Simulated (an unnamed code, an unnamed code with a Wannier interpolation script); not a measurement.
Planning a run of the unnamed code on AlHO2 (Pmn2_1). The input:

```yaml
crystal:
  lattice:
    - [2.83203, 0.0, 0.0]
    - [0.0, 4.22417, 0.0]
    - [0.0, 0.0, 4.71247]
  atoms:
    - { symbol: Al, position: [0.0, 0.7251, 0.0] }
    - { symbol: Al, position: [0.5, 0.2749, 0.5] }
    - { symbol: H, position: [0.0, 0.8002, 0.4834] }
    - { symbol: H, position: [0.5, 0.1998, 0.9834] }
    - { symbol: O, position: [0.0, 0.5013, 0.656] }
    - { symbol: O, position: [0.5, 0.4987, 0.156] }
    - { symbol: O, position: [0.0, 0.0008, 0.353] }
    - { symbol: O, position: [0.5, 0.9992, 0.853] }
kpoints:
  mp_grid: { grid: [6, 4, 4] }
hamiltonian:
  xc: lda
scf:
  occupations: { method: fixed }
gw:
  n_empty_bands: 98
  ecut_chi: 84
  qp_bands: [v12, c4]
  screening: { model: godby_needs }
```

```sh
dft run input.yaml --threads 4 --pin off --max-ram 18432MiB --backend cpu --events-out ev --progress --plain --runs-dir out
```

How long will it take on 4 threads of Arm Neoverse V1, shared host, and how much memory?

It took 2.4 min; on shared hardware allow 72 s to 4.8 min. Peak host memory was 0.52 GiB. The sizes that set the cost: 1113 plane waves a state, 36 irreducible k points, 114 bands summed, 101 plane waves in the screening and 7 SCF cycles.

The screening grows as filled bands × empty bands × pairs of k points, times the square of the screening basis for the matrix.

[Paths, hosts, dates, memory and timing lines, banners, echoed tables and standing remarks are left out of the program output.]

[Logs are printed without paths, hosts, clocks, repeated set-up lines and the standing remarks that a program may print on its own settings, such as how far it seeks lower states.]

[Runs of the session that timed out or met a known fault of the program may be left out.]

[Hosts, paths, dates, database ids (printed as entryN), source tags and the programs' standing remarks are cut or masked in the printed files.]
